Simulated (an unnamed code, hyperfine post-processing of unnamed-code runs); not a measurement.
## Hyperfine shifts in CrI2 from spin-polarised DFT

Aim: the shifts that the unpaired electrons of Cr give to the NMR lines of 127I in CrI2 at 340 K.

Calculated with the unnamed code; DFT, PBEsol+U, plane-wave PAW, default files (PAW set soft_2), collinear spin, scalar-relativistic.

### Step 1. The structure

It takes space group C2/m (No. 12, monoclinic). The conventional cell has a = 7.871 Å, b = 3.947 Å, c = 8.096 Å, α = 90.00°, β = 115.40°, γ = 90.00°. Nearest to I lie 3 Cr at 2.75 to 3.34 Å. Nearest to Cr lie 6 I at 2.75 to 3.34 Å. Farther neighbours and most contacts between anions are not listed.

The cell is a computed entry of the Materials Project; it need not be the form that is stable at ambient conditions. The run's cell holds 6 atoms, a multiple of the primitive cell, so that one ion can be reversed against another. The atoms were relaxed beforehand at this level of theory at fixed cell, with all moments parallel.

### Step 2. The ferromagnetic state

The hyperfine field is read from the state with all Cr moments parallel, which stands for the saturated paramagnet. A Hubbard U holds the open shell closer to the ion than the plain functional does, which changes how much spin reaches the ligands.

The input, input.yaml:

```yaml
crystal:
  lattice:
    - [0.0, -7.893932, 0.0]
    - [-3.935452, -1.973483, 0.0]
    - [-0.462957, -1.973483, -7.313896]
  atoms:
    - { symbol: I, position: [0.363607279, 0.7676277014, 0.7779718172] }
    - { symbol: I, position: [0.863607279, 0.7676277014, 0.7779718172] }
    - { symbol: I, position: [0.136392721, 0.2323722986, 0.2220281828] }
    - { symbol: I, position: [0.636392721, 0.2323722986, 0.2220281828] }
    - { symbol: Cr, position: [0.0, 0.0, 0.0], spin: 4.0 }
    - { symbol: Cr, position: [0.5, 0.0, 0.0], spin: 4.0 }
magnetization:
  spin_polarized: true
kpoints:
  mp_grid: { grid: [3, 5, 3] }
scf:
  lower_state_search: "off"
  occupations: { method: fermi_dirac, width: 0.02 }
hamiltonian:
  xc: pbesol
  hubbard: [{ species: Cr, l: d, u_eff: 3.7 }]
output:
  efg:
    contact_densities: true
    quadrupole_moments_barn: { I: -0.68822, Cr: -0.15 }
  forces: false
  write_density: true
  write_potential: true
  elf: true
  volumetric_format: npy
```

Run with:

```bash
> dft run input.yaml --threads 4 --pin off --max-ram 8192MiB --backend cpu --events-out ev --progress --plain --runs-dir out
```

Numbers of over 12 decimals in the logs are rounded to 6 here.

Output:

```text
[a pick of lines, long numbers rounded; other set-up, energy and force rows are left out]
Functional definition: PBEsol
Crystal: 6 atoms, lattice volume = 227.215 Å³
Basis set: ecut = 420 eV, 4435 PW (Γ)
Symmetry: 4 space group operations
Magnetic group: BNS 2.4 (UNI 4), of the structure as read, at distance tolerance 6.1e-5 Å
k-points: 23 of 45
Functional: x = pbesol(κ = 0.804, μ = 0.123457), c = pbesol(β = 0.046)
SCF iter   1: F=—  HF=-36426.974926 eV  |F-HF|=—  |Δ(HF+E_count)|=         —  Δρ=4.01e-2 (↑4.01e-2 ↓1.79e-2)  dr2=7.71e0  dr2_m=1.31e0  M=8.000 μB ∫|m|=9.871 μB  β_m=0.30  ethr=3.10e-3  ⟨swp⟩=8.1  Hψ=12263  notcnv=0  defer=9
preconditioner: auto → Resta (q_TF=auto, 2.363 Å⁻¹)  ε∞=3.9  [insulator: Δε(μ)=0.141 eV  Ē_g=9.103 eV  σ=0.020 eV  W_gap=0.94  n_scr=52 (ndim 8)  ℏωp=15.6 eV  f_vac=0.182  D(μ)=0.15/eV (n_scr^D=0)  ε∞_Penn≈3.9]
SCF iter   2: F=—  HF=-36426.007190 eV  |F-HF|=—  |Δ(HF+E_count)|=   9.68e-1  Δρ=1.65e-2 (↑1.65e-2 ↓1.46e-2)  dr2=1.36e0  dr2_m=3.19e-1  M=8.000 μB ∫|m|=9.543 μB  β_m=0.30  ethr=3.10e-3  ⟨swp⟩=3.3  Hψ=4400  notcnv=0  defer=287
SCF iter   3: F=—  HF=-36426.042463 eV  |F-HF|=—  |Δ(HF+E_count)|=   3.53e-2  Δρ=1.15e-2 (↑1.15e-2 ↓1.05e-2)  dr2=5.07e-1  dr2_m=1.45e-1  M=8.000 μB ∫|m|=9.460 μB  β_m=0.64  ethr=1.42e-3  ⟨swp⟩=2.1  Hψ=3208  notcnv=0  defer=287
SCF iter   4: F=—  HF=-36426.339455 eV  |F-HF|=—  |Δ(HF+E_count)|=   2.97e-1  Δρ=5.10e-3 (↑5.10e-3 ↓1.29e-3)  dr2=3.79e-2  dr2_m=1.40e-2  M=8.000 μB ∫|m|=9.325 μB  β_m=0.65  ethr=5.28e-4  ⟨swp⟩=3.5  Hψ=5693  notcnv=0  defer=279
SCF iter   5: F=—  HF=-36426.355190 eV  |F-HF|=—  |Δ(HF+E_count)|=   1.57e-2  Δρ=3.68e-3 (↑3.68e-3 ↓4.81e-4)  dr2=4.57e-2  dr2_m=6.63e-3  M=8.000 μB ∫|m|=9.176 μB  β_m=0.62  ethr=3.95e-5  ⟨swp⟩=3.9  Hψ=6087  notcnv=0  defer=278
SCF iter   6: F=—  HF=-36426.355403 eV  |F-HF|=—  |Δ(HF+E_count)|=   2.13e-4  Δρ=1.83e-3 (↑1.83e-3 ↓3.12e-4)  dr2=1.07e-2  dr2_m=1.82e-3  M=8.000 μB ∫|m|=9.149 μB  β_m=0.81  ethr=3.95e-5  ⟨swp⟩=2.8  Hψ=3931  notcnv=0  defer=276
SCF iter   7: F=—  HF=-36426.356316 eV  |F-HF|=—  |Δ(HF+E_count)|=   9.12e-4  Δρ=5.22e-4 (↑5.22e-4 ↓1.30e-4)  dr2=5.77e-4  dr2_m=1.86e-4  M=8.000 μB ∫|m|=9.121 μB  β_m=0.90  ethr=1.11e-5  ⟨swp⟩=2.8  Hψ=4047  notcnv=0  defer=275
SCF iter   8: F=—  HF=-36426.356682 eV  |F-HF|=—  |Δ(HF+E_count)|=   3.66e-4  Δρ=1.42e-4 (↑1.42e-4 ↓2.87e-5)  dr2=6.27e-5  dr2_m=1.04e-5  M=8.000 μB ∫|m|=9.104 μB  β_m=0.95  ethr=6.01e-7  ⟨swp⟩=2.2  Hψ=4474  notcnv=0  defer=270
SCF iter   9: F=—  HF=-36426.356667 eV  |F-HF|=—  |Δ(HF+E_count)|=   1.49e-5  Δρ=2.67e-5 (↑2.67e-5 ↓1.14e-5)  dr2=3.27e-6  dr2_m=2.43e-7  M=8.000 μB ∫|m|=9.101 μB  β_m=0.91  ethr=6.53e-8  ⟨swp⟩=2.9  Hψ=5083  notcnv=0  defer=270
SCF iter  10: F=—  HF=-36426.356670 eV  |F-HF|=—  |Δ(HF+E_count)|=   3.04e-6  Δρ=5.09e-6 (↑5.09e-6 ↓3.22e-6)  dr2=2.93e-7  dr2_m=1.12e-8  M=8.000 μB ∫|m|=9.101 μB  β_m=0.96  ethr=3.40e-9  ⟨swp⟩=3.0  Hψ=5396  notcnv=0  defer=270
SCF iter  11: F=—  HF=-36426.356671 eV  |F-HF|=—  |Δ(HF+E_count)|=   1.14e-6  Δρ=5.75e-6 (↑5.75e-6 ↓9.95e-7)  dr2=1.15e-7  dr2_m=1.50e-8  M=8.000 μB ∫|m|=9.101 μB  β_m=0.98  ethr=1.04e-10  ⟨swp⟩=12.9  Hψ=12422  notcnv=0
SCF iter  12: F=-36426.356671 eV  HF=-36426.356671 eV  |F-HF|=6.84e-10  |Δ(HF+E_count)|=   7.57e-8  Δρ=2.93e-7 (↑2.93e-7 ↓2.23e-7)  dr2=7.61e-10  dr2_m=1.40e-11  M=8.000 μB ∫|m|=9.101 μB  ethr=1.04e-10  ⟨swp⟩=3.9  Hψ=7197  notcnv=0
SCF 1 converged in 12 iterations: F = -36426.356671 eV  dr2 = 7.61e-10
SCF converged after 12 iterations
Magnetization: 8.0000 μB (52.0000 up, 44.0000 down)
Absolute magnetization: 9.1034 μB (∫|ρ↑−ρ↓|, with the PAW one-centre terms)
Per-site moments (μB) at R_I (Å): [(-0.088267, 1.134659), (-0.088267, 1.134659), (-0.088267, 1.134659), (-0.088267, 1.134659), (3.783636, 1.134659), (3.783636, 1.134659)]
Free energy (F): -36426.356671 eV
Fermi energy:    5.568008 eV
--- PAW observables at the nuclei: V_zz in 10²¹ V/m², potentials from the cell's mean, atoms counted from 1 ---
  atom   1  I  V_zz =   -24.146569   η = 0.2741   by run symmetry: allowed   C_q = +401.8251 MHz
            electrostatic potential = -8885.987306 V   contact ρ = 1601680.451810 e/Å³   contact ρ_s (e/Å³): all electrons +0.380164, valence +0.393426
  atom   2  I  V_zz =   -24.146569   η = 0.2741   by run symmetry: allowed   C_q = +401.8251 MHz
            electrostatic potential = -8885.987306 V   contact ρ = 1601680.451810 e/Å³   contact ρ_s (e/Å³): all electrons +0.380164, valence +0.393426
  atom   3  I  V_zz =   -24.146569   η = 0.2741   by run symmetry: allowed   C_q = +401.8251 MHz
            electrostatic potential = -8885.987306 V   contact ρ = 1601680.451810 e/Å³   contact ρ_s (e/Å³): all electrons +0.380164, valence +0.393426
  atom   4  I  V_zz =   -24.146569   η = 0.2741   by run symmetry: allowed   C_q = +401.8251 MHz
            electrostatic potential = -8885.987306 V   contact ρ = 1601680.451810 e/Å³   contact ρ_s (e/Å³): all electrons +0.380164, valence +0.393426
  atom   5  Cr V_zz =    -3.415646   η = 0.0539   by run symmetry: allowed   C_q = +12.3885 MHz
            electrostatic potential = -2854.486159 V   contact ρ = 76128.364507 e/Å³   contact ρ_s (e/Å³): all electrons -1.389305, valence +5.674063
  atom   6  Cr V_zz =    -3.415646   η = 0.0539   by run symmetry: allowed   C_q = +12.3885 MHz
            electrostatic potential = -2854.486159 V   contact ρ = 76128.364507 e/Å³   contact ρ_s (e/Å³): all electrons -1.389305, valence +5.674063
--- Band table (eV; the first three rows and the last of 46) ---
  k-point 0 ↑: bands = ["-66.8848", "-66.8848", "-39.3610", "-39.3604", "-39.3537", "-39.3530", "-39.3489", "-39.3480", "-39.3469", "-39.3458", "-39.2958", "-39.2958", "-39.2955", "-39.2951", "-39.2850", "-39.2848", "-39.2847", "-39.2845", "-39.2765", "-39.2759", "-39.2744", "-39.2732", "-38.4999", "-38.4922", "-38.4905", "-38.4872", "-38.1499", "-38.1497", "-7.7097", "-7.0324", "-6.9682", "-6.8175", "0.2801", "0.447 [...]
  k-point 1 ↑: bands = ["-66.8849", "-66.8848", "-39.3610", "-39.3604", "-39.3537", "-39.3530", "-39.3489", "-39.3480", "-39.3470", "-39.3458", "-39.2958", "-39.2958", "-39.2955", "-39.2952", "-39.2850", "-39.2848", "-39.2847", "-39.2845", "-39.2765", "-39.2759", "-39.2743", "-39.2732", "-38.4999", "-38.4922", "-38.4905", "-38.4872", "-38.1499", "-38.1497", "-7.6724", "-7.0847", "-6.9840", "-6.7993", "0.2372", "0.641 [...]
  k-point 2 ↑: bands = ["-66.8848", "-66.8847", "-39.3610", "-39.3604", "-39.3537", "-39.3530", "-39.3489", "-39.3480", "-39.3469", "-39.3458", "-39.2958", "-39.2957", "-39.2954", "-39.2951", "-39.2850", "-39.2848", "-39.2846", "-39.2845", "-39.2765", "-39.2759", "-39.2742", "-39.2732", "-38.4999", "-38.4923", "-38.4906", "-38.4872", "-38.1500", "-38.1499", "-7.5866", "-7.0200", "-6.9925", "-6.7943", "0.4038", "0.540 [...]
  k-point 22 ↓: bands = ["-63.0528", "-63.0527", "-39.3812", "-39.3809", "-39.3805", "-39.3799", "-39.3769", "-39.3763", "-39.3762", "-39.3754", "-39.3104", "-39.3102", "-39.3102", "-39.3100", "-39.2993", "-39.2993", "-39.2991", "-39.2990", "-39.2838", "-39.2838", "-39.2835", "-39.2831", "-34.9028", "-34.8994", "-34.8901", "-34.8890", "-33.9688", "-33.9683", "-7.3199", "-7.2850", "-7.0100", "-6.8811", "1.6232", "1.66 [...]
Occupation matrices written to <dir>
```

Wall time 15 s (4 threads of Arm Neoverse V2, shared host); peak memory 1.1 GiB; 57 s of CPU time.

The cell holds 8.00 μB on 2 Cr, so S = 2.00. The contact field is B = (2μ₀/3) μB ρ_s, 7.769 T for 1 e/Å³, and A_iso = γB/(2πS) sums over all ions. The valence part leaves out the polarisation of the shells that the files keep in the core (H has none; for Li and Na most or all inner electrons count as valence):

```tsv
site	atom	atoms in cell	links to Cr	field (T)	valence part (T)	A_iso (MHz)
I	1	4	bonded to 2 Cr at 2.75 Å	2.95	3.06	12.7
```

Spin density in the ac plane at fractional y = 0.000, with atoms of Cr within 0.2 Å of it.

Values in e/Å³, 11 rows by 16 columns, each cell a mean:
```
2.3 0.7 0.1 0.0 0.0 0.0 0.2 1.0 2.3 0.7 0.1 0.0 0.0 0.0 0.2 1.0
0.2 0.1 0.0 0.0 0.0 0.0 0.0 0.1 0.2 0.1 0.0 0.0 0.0 0.0 0.0 0.1
0.0 0.0 0.0 0.0 0.0 0.0 0.0 0.0 0.0 0.0 0.0 0.0 0.0 0.0 0.0 0.0
0.0 0.0 0.0 0.0 0.0 0.0 0.0 0.0 0.0 0.0 0.0 0.0 0.0 0.0 0.0 0.0
0.0 0.0 0.0 0.0 0.0 0.0 0.0 0.0 0.0 0.0 0.0 0.0 0.0 0.0 0.0 0.0
0.0 0.0 0.0 0.0 0.0 0.0 0.0 0.0 0.0 0.0 0.0 0.0 0.0 0.0 0.0 0.0
0.0 0.0 0.0 0.0 0.0 0.0 0.0 0.0 0.0 0.0 0.0 0.0 0.0 0.0 0.0 0.0
0.0 0.0 0.0 0.0 0.0 0.0 0.0 0.0 0.0 0.0 0.0 0.0 0.0 0.0 0.0 0.0
0.0 0.0 0.0 0.0 0.0 0.0 0.0 0.0 0.0 0.0 0.0 0.0 0.0 0.0 0.0 0.0
0.3 0.1 0.0 0.0 0.0 0.0 0.1 0.4 0.3 0.1 0.0 0.0 0.0 0.0 0.1 0.4
3.0 0.7 0.1 0.0 0.0 0.1 0.4 2.4 3.0 0.7 0.1 0.0 0.0 0.1 0.4 2.4
```
Columns run along a (7.9 Å), rows up along c (7.6 Å). Atoms in or near the plane, at fractional coordinates: Cr at (0.00, 0.00), Cr at (0.50, 0.00).

### Step 3. Spin flips

Above the ordering point the moments are not free: their couplings set the Weiss constant, which scales every shift. Reversing one ion measures these couplings, and shows at once how much of each shift that ion sends.

input.yaml, the sections that differ from step 2:

```yaml
crystal:
  lattice:
    - [0.0, -7.893932, 0.0]
    - [-3.935452, -1.973483, 0.0]
    - [-0.462957, -1.973483, -7.313896]
  atoms:
    - { symbol: I, position: [0.363607279, 0.7676277014, 0.7779718172] }
    - { symbol: I, position: [0.863607279, 0.7676277014, 0.7779718172] }
    - { symbol: I, position: [0.136392721, 0.2323722986, 0.2220281828] }
    - { symbol: I, position: [0.636392721, 0.2323722986, 0.2220281828] }
    - { symbol: Cr, position: [0.0, 0.0, 0.0], spin: -3.8 }
    - { symbol: Cr, position: [0.5, 0.0, 0.0], spin: 3.8 }
output:
  efg:
    contact_densities: true
    quadrupole_moments_barn: { I: -0.68822, Cr: -0.15 }
  forces: false
# magnetization, kpoints, scf, hamiltonian: as in step 2
```

Output:

```text
[a pick of lines, long numbers rounded; other set-up, energy and force rows are left out]
[...]
atom   1  I  V_zz =   -23.828515   η = 0.3484   by run symmetry: allowed   C_q = +396.5324 MHz
[...]
atom   2  I  V_zz =   -23.828515   η = 0.3484   by run symmetry: allowed   C_q = +396.5324 MHz
[...]
atom   3  I  V_zz =   -23.828515   η = 0.3484   by run symmetry: allowed   C_q = +396.5324 MHz
[...]
atom   4  I  V_zz =   -23.828515   η = 0.3484   by run symmetry: allowed   C_q = +396.5324 MHz
[...]
atom   5  Cr V_zz =    -3.441508   η = 0.0829   by run symmetry: allowed   C_q = +12.4823 MHz
[...]
atom   6  Cr V_zz =    -3.441508   η = 0.0829   by run symmetry: allowed   C_q = +12.4823 MHz
[...]
Occupation matrices written to <dir>
```

Elapsed: 7 s, on 4 threads; peak memory 1 GiB; 26 s of CPU time.

The parallel state has -36426.3567 eV at zero smearing. Each flip reverses one ion with all its periodic images. It gives an energy and, by half the change of the contact field, the share of that set of ions in each shift at 340 K (ppm; atoms of one site can get unlike shares):

```tsv
atom reversed	energy (eV)	change (meV)	I
Cr5	-36426.3412	15.4	-5100 / 16800
```

In mean-field theory Θ = ΔE (S + 1) / (6 S k_B): Θ = 45 K. Couplings between an ion and its own images are missing, and in this cell images lie no farther than 1.2 times the shortest distance between magnetic ions, so couplings that may matter are lost and this Θ is not relied on. Θ = 0 is used for the shifts.

### Step 4. Cost against result

Spin transfer to the ligands hangs on how far the functional delocalises the open shell, so other levels show how much the fields depend on it.

Contact fields (T) with all moments parallel; times on 4 threads of Arm Neoverse V2, shared host. HSE06 ran on a 2×4×2 mesh, against 3×5×3 for the first row.

```tsv
level	moment (μB)	time	I
PBEsol +U Cr 3.7 eV	8.00	15 s	2.95
PBEsol	8.00	9.1 s	9.00
HSE06	8.00	98 s	5.47
```

### Step 5. Scaling to the paramagnet

The shift is δ = B · g μB (S + 1) / (3 k_B (T − Θ)) with g = 2; at 340 K and Θ = 0 K one tesla gives 3951 ppm. The anisotropy is a sum over point dipoles on the Cr ions, scaled alike; on atoms bound to Cr, spin in their own p shell adds an anisotropy that this leaves out.

```tsv
site	nucleus	δ_iso (ppm)	with the calculated Θ	reduced anisotropy (ppm)	asymmetry
I	127I	11700	13400	-651	0.33
```

The reduced anisotropy is δ_zz − δ_iso, with zz the principal value farthest from δ_iso. The Weiss constant adds its own doubt: exchange couplings from semilocal functionals with a U can miss even their sign, and a Θ lower by 100 K would lower every shift by 23 %.

### Step 6. Results

```yaml
spin_of_cr: 2.00
weiss_constant_mean_field_rough_not_used: 45 K
127i_contact_shift_at_340_k_theta_0_k: 11700 ppm
```

**Reading.** At 340 K the Cr moments shift 127I on I by 11700 ppm, scaled with a pure Curie law. No measured Weiss constant is at hand, and the one from single flips is too rough to scale with, so the shifts are given for a pure Curie law; each 30 K of Θ would move them by about 9 %. The calculated Θ of 45 K would multiply them by 1.15. Over the levels shown that keep the moment, the field at I runs from 2.95 T (PBEsol +U Cr 3.7 eV) to 9.00 T (PBEsol). 2 further runs of this session (trial settings, or flips that did not finish) are not shown. All this holds only well above the ordering temperature and the strongest exchange, neither of which is computed. The orbital (chemical) shift and the pseudocontact shift from g anisotropy are not included. The dipole sum is for a spherical crystallite; bulk susceptibility, which broadens real lines, and quadrupolar couplings are left out.

[Logs are printed without paths, hosts, clocks, repeated set-up lines and the standing remarks that a program may print on its own settings, such as how far it seeks lower states.]

[Hosts, paths, dates, database ids (printed as entryN), source tags and the programs' standing remarks are cut or masked in the printed files.]
